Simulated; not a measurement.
# ZnS (F-43m): V_Zn, q = +1, part 2 of 2

Wanted: the geometry of V_Zn at charge +1 in ZnS (F-43m), and the states that it brings. We take a cell of 24 host atoms with 1 Zn taken out.

Plane-wave PAW DFT, r2SCAN; relaxation and single points of a defect supercell at fixed charge in a uniform background.

So far: Set-up; Geometry, r2SCAN.

### 3. Single point

Level of this step: plane-wave PAW DFT, r2SCAN; single point of a charged defect supercell on the structure relaxed with r2SCAN; PAW set soft_1.

This run also reports how far each state near the gap is spread, and the spin density at the nuclei.

Contents of qp1_M1.point/input.yaml:

```yaml
crystal:
  checkpoint: "../qp1_M1.relax.run"
  host: checkpoint
total_charge: 1
basis:
  ecutwfc: 500
  xc_grid: 2
hamiltonian:
  xc: r2scan
  pseudopotentials: { kind: paw, paw: { folder: soft_1 } }
kpoints:
  mp_grid: { grid: [2, 2, 2], shift: [0.5, 0.5, 0.5] }
magnetization:
  spin_polarized: true
  initial_magnetization: 1
  spin_locking: { lock_magnetization: hard }
scf:
  occupations: { method: fixed }
  max_iter: 80
output:
  forces: true
  eigenvalues: true
  charged_corrections:
    epsilon: 6.09
    static_epsilon: 9.21
    defect_position: [0.5, 0.5, 0.666667]
  eigenstates: { localisation: true }
  populations: true
  efg: {}
checkpoint:
  read: "../qp1_M1.relax.run"
  write: "../qp1_M1.point.run"
  compress: false
  write_wavefunctions: false
  write_every: 100000
```

Started as:

```sh
$ dft run input.yaml --threads 4 --pin off --max-ram 7536MiB --backend cpu --events-out ev --progress --plain --runs-dir out
```

Numbers of over 12 decimals in the logs are rounded to 6 here.

Output:

```text
[...]
crystal.checkpoint: the structure is that of <dir>, a `relax` run, at its step 7: its result, under r2scan at a charge of 1 e; 23 atoms read, 0 with a starting moment; crystal.structure_sha256 for this input is
[...]
Crystal: 23 atoms, lattice volume = 469.857 Å³
Basis set: ecut = 500 eV, 11859 PW (Γ), exchange–correlation on 120×120×180 points (8 copies of the dense FFT grid, shifted against one another)
Bands: 125, of which v1, the nominal top of the filled ones, is band 102 counted from 1 (101 counted from 0)
Symmetry: 1 space group operations
[...]
k-points: 4 of 8 (time reversal used)
[...]
Stability of the state it starts from, as read at its close in the collinear treatment: not read, because the mixer in use, unlike msr1, does not test its closes by its own steps (another_mixer); its run was given moments
Starting moments: Σ|m| = 1 μB on 23 of 23 sites; this step starts from the density that it was given
[...]
SCF iter   1: F=—  HF=-47476.017519 eV  |F-HF|=—  |Δ(HF+E_count)|=         —  Δρ=4.61e-7 (↑3.84e-7 ↓4.61e-7)  dr2=4.66e-9  dr2_τ=1.37e-11  dr2_m=6.48e-11  M=1.000 μB ∫|m|=2.492 μB  β_m=1.20  ethr=7.25e-12  ⟨swp⟩=3.5  Hψ=2504  notcnv=0
[...]
SCF iter   2: F=-47476.017519 eV  HF=-47476.017519 eV  |F-HF|=9.46e-11  |Δ(HF+E_count)|=  4.73e-10  Δρ=3.23e-7 (↑2.93e-7 ↓3.23e-7)  dr2=2.55e-9  dr2_τ=6.10e-12  dr2_m=1.54e-11  M=1.000 μB ∫|m|=2.492 μB  ethr=2.30e-12  ⟨swp⟩=2.1  Hψ=1840  notcnv=0
SCF 1 converged in 2 iterations: F = -47476.017519 eV  dr2 = 2.55e-9
[...]
this state was not tested for a lower state beside it, because the mixer in use, unlike msr1, does not test its closes by its own steps (another_mixer; see scf.mixing.algorithm and scf.lower_state_search)
SCF converged after 2 iterations
Magnetization: 1.0000 μB (102.0000 up, 101.0000 down)
Absolute magnetization: 2.5136 μB (∫|ρ↑−ρ↓|, with the PAW one-centre terms)
[...]
Per-site moments (μB) at R_I (Å): [(-0.00568108, 0.959105), (-0.017887, 0.961799), (-0.0044052, 0.959518), [... 20 left out ...]
Free energy (F): -47476.017519 eV
[...]
Internal energy: -47476.017519 eV  (E = F + TS)
E sigma→0 (E₀):  -47476.017519 eV
Fermi energy:    4.849744 (↑ 4.809527, ↓ 4.889961) eV
[...]
--- Forces (eV/Å), atoms counted from 1 ---
  atom   1  Zn    -0.00175779    -0.00245477    -0.00350126
  atom   2  S      0.00269681     0.00181356     0.00101014
  [... 1 atom left out ...]
  atom   4  S     -0.00120893     0.00025037     0.00122848
  atom   5  Zn     0.00184167     0.00050898    -0.00430093
  atom   6  S      0.00167377     0.00521777     0.00728334
  atom   7  Zn    -0.00032769    -0.00476121    -0.00634547
  [... 2 atoms left out ...]
  atom  10  S     -0.00132060    -0.00335471     0.00199732
  [... 2 atoms left out ...]
  atom  13  Zn    -0.00316885    -0.00338167    -0.00472357
  [... 1 atom left out ...]
  atom  15  Zn    -0.00379438     0.00119629    -0.00429225
  atom  16  S     -0.00163171    -0.00088485     0.00076723
  atom  17  Zn     0.00262690     0.00020423    -0.00009908
  [... 1 atom left out ...]
  atom  19  Zn     0.00134738     0.00078062    -0.00299629
  [... 4 atoms left out ...]
  max |Σ_I F_I| component: 4.80e-4 eV/Å
--- PAW observables at the nuclei: V_zz in 10²¹ V/m², potentials from the cell's mean, atoms counted from 1 ---
  [... 6 lines on atoms farther from the defect left out ...]
  atom   4  S  V_zz =    +8.998287   η = 0.1841   by run symmetry: allowed
            electrostatic potential = -1631.372873 V   contact ρ = 19870.473495 e/Å³   contact ρ_s (e/Å³): all electrons +0.880570, valence +0.767721
  atom   5  Zn V_zz =    +2.284056   η = 0.4480   by run symmetry: allowed
[...]
atom   6  S  V_zz =    +4.260459   η = 0.2873   by run symmetry: allowed
[...]
atom   7  Zn V_zz =    +1.304732   η = 0.8430   by run symmetry: allowed
[...]
atom  10  S  V_zz =    +8.592635   η = 0.1756   by run symmetry: allowed
[...]
atom  13  Zn V_zz =    +1.297523   η = 0.8298   by run symmetry: allowed
[...]
atom  15  Zn V_zz =    +1.161778   η = 0.0766   by run symmetry: allowed
[...]
atom  16  S  V_zz =    +8.604182   η = 0.1784   by run symmetry: allowed
[...]
atom  17  Zn V_zz =    +2.515510   η = 0.2572   by run symmetry: allowed
[...]
atom  19  Zn V_zz =    +1.797801   η = 0.7306   by run symmetry: allowed
[...]
--- Charged-cell corrections in eV (Makov–Payne, q = +1.000 e, ε = 6.090 of the electrons, 9.210 with the ions) ---
[...]
E_corr1          = +0.423855  (monopole, q²α_M/2εL)
  F Makov-Payne    = n/a  (the rows are of the electrons' constant alone; dft place-levels tells what screens the charge)
[...]
--- Band table (eV; the first three rows and the last of 8) ---
[...]
[... further k-points left out ...]
--- Löwdin populations: 23 sites ---
  site symbol       q [e]    m [muB]
     0     Zn     10.6644    -0.0013
     1      S      7.0155    -0.0253
  [... 1 atom left out ...]
     3      S      6.7677     0.5524
     4     Zn     10.6502    -0.0005
     5      S      6.8859    -0.2705
     6     Zn     10.6602    -0.0018
  [... 2 atoms left out ...]
     9      S      6.7803     0.5379
  [... 2 atoms left out ...]
    12     Zn     10.6602    -0.0018
  [... 1 atom left out ...]
    14     Zn     10.6581    -0.0015
    15      S      6.7799     0.5392
    16     Zn     10.6501    -0.0005
  [... 1 atom left out ...]
    18     Zn     10.6582    -0.0031
  [... 4 atoms left out ...]
  spilling = 0.010115 (of n_electrons = 203.000000)
```

Wall time 24 s (4 threads of Arm Neoverse V2, shared host); peak memory 1.9 GiB; 94 s of CPU time.

States next to the filling edge at the first k-point, on the run's own zero (eigenstates.tsv). The participation number counts the atoms that a state is spread over, of 23; bands count from 0.

```csv
spin,band,energy (eV),occupation,participation,largest share on,share
down,95,3.970,1.00,15.9,S18,0.09
down,96,4.052,1.00,14.8,S23,0.15
down,97,4.181,1.00,10.1,S6,0.24
down,98,4.198,1.00,16.0,S20,0.10
down,99,4.638,1.00,13.8,S23,0.12
down,100,4.890,1.00,15.1,S4,0.14
down,101,5.082,0.00,3.8,S4,0.45
down,102,5.367,0.00,3.7,S16,0.36
down,103,8.692,0.00,22.0,Zn3,0.06
down,104,9.281,0.00,21.2,Zn3,0.07
down,105,9.576,0.00,19.3,Zn9,0.08
up,96,3.969,1.00,14.4,S14,0.11
up,97,4.046,1.00,16.1,S16,0.10
up,98,4.129,1.00,18.8,S4,0.10
up,99,4.358,1.00,16.8,S16,0.10
up,100,4.363,1.00,7.0,S6,0.33
up,101,4.809,1.00,16.3,S6,0.10
up,102,4.994,0.00,11.5,S6,0.22
up,103,8.640,0.00,22.0,Zn3,0.06
up,104,9.272,0.00,21.2,Zn3,0.07
up,105,9.536,0.00,19.1,Zn9,0.08
up,106,9.669,0.00,20.5,Zn21,0.07
```

Valence electrons by atom (Löwdin), nearest atoms first, with the excess over far atoms of the same element, which can also hold differences between inequivalent host sites (the log counts sites from 0):

```csv
atom,distance from the centre (Å),electrons,excess
S6,2.32,6.886,-0.177
S10,2.47,6.780,-0.282
S16,2.48,6.780,-0.283
S4,2.51,6.768,-0.295
Zn19,3.75,10.658,-0.004
Zn7,3.78,10.660,-0.002
Zn13,3.79,10.660,-0.002
Zn15,3.80,10.658,-0.004
```

The largest moments in the atoms' spheres: S4 0.34, S16 0.33, S10 0.33, S6 -0.15, S14 -0.04, S8 -0.04 μB.

From the caveats of place-levels on the r2SCAN run of this state at a 2×2×2 shifted mesh, each cut to its opening words:

- charge +1 (1 μB): it parts from the run at its places by a charge that spreads by about 2 Å along one vector (1.6 Å or more is wide), by its potential at epsilon 6.09, taken for [...]
- charge +1 (1 μB): a band-filling correction moves a carrier to the host's band edge, which changes its energy by -0.288 eV
- charge +1 (1 μB): 3 of its atoms bear a moment where their sites in the host bear none, a quarter or more of an element's: the host was run without spin, so run it with spin
- charge +1 (1 μB): filled levels lie above empty ones at the fixed electron count
- charge +1 (1 μB): flagged: stability check not made

### 4. What came out

```yaml
charge: +1
total_moment: 1.00 μB, locked in the input
energy_gained_in_the_first_finished_relaxation_of_this_state_as_set_up: 0.20 eV, from the randomly displaced start
largest_displacement_from_the_ideal_sites: 0.17 Å
atoms_nearest_to_the_centre: S 2.32, S 2.47, S 2.48, S 2.51, Zn 3.75, Zn 3.78, Zn 3.79, Zn 3.80, Zn 3.81, Zn 3.81, Zn 3.81, Zn 3.81 Å
states_at_the_filling_edge: highest filled above lowest empty
largest_moment_in_an_atom_s_sphere: 0.34 μB on S4; 2 others come within a tenth of that
```

At charge +1 the cell relaxes by 0.20 eV from its start (a figure that depends in part on that start) in its first finished relaxation; after the last one (r2SCAN) atoms stand up to 0.17 Å from the ideal sites. place-levels (r2SCAN) holds charge +1 at 1 μB, and puts (+1/0) at -0.10 eV (with band filling) above the valence top, with a gap of 2.70 eV. The energy fell by 0.201 eV from the randomly displaced start; against the sites as typed, S4 ends farthest off, by 0.17 Å, once the mean shift is taken out. Against a neutral run at the same places, place-levels reads the difference in charge as wide (2.02 Å where it is widest against the cell, wide from 1.62 Å); the carrier so read can be that of either run. Under r2SCAN at a 2×2×2 shifted mesh, the highest filled level lies above the lowest empty one, over k-points or spin channels, which fixed occupations don't describe. Under r2SCAN at a 2×2×2 shifted mesh, the place-levels run that reads this state adds a band-filling term of -0.29 eV, which it does where it finds carriers beyond a band edge of the host. What this leaves open: the images are only 7.6 Å apart; r2SCAN makes the gap too small and tends to spread out bound carriers.

[Logs are printed without paths, hosts, clocks, repeated set-up lines and the standing remarks that a program may print on its own settings, such as how far it seeks lower states.]

[Hosts, paths, dates, database ids (printed as entryN), source tags and the programs' standing remarks are cut or masked in the printed files.]

[A defect's name tells the site on which it was built; relaxed atoms can leave that site.]

[For some hosts the program warned that the k-mesh of the response run may be too coarse for force constants and the static dielectric constant; such warnings are not shown here.]
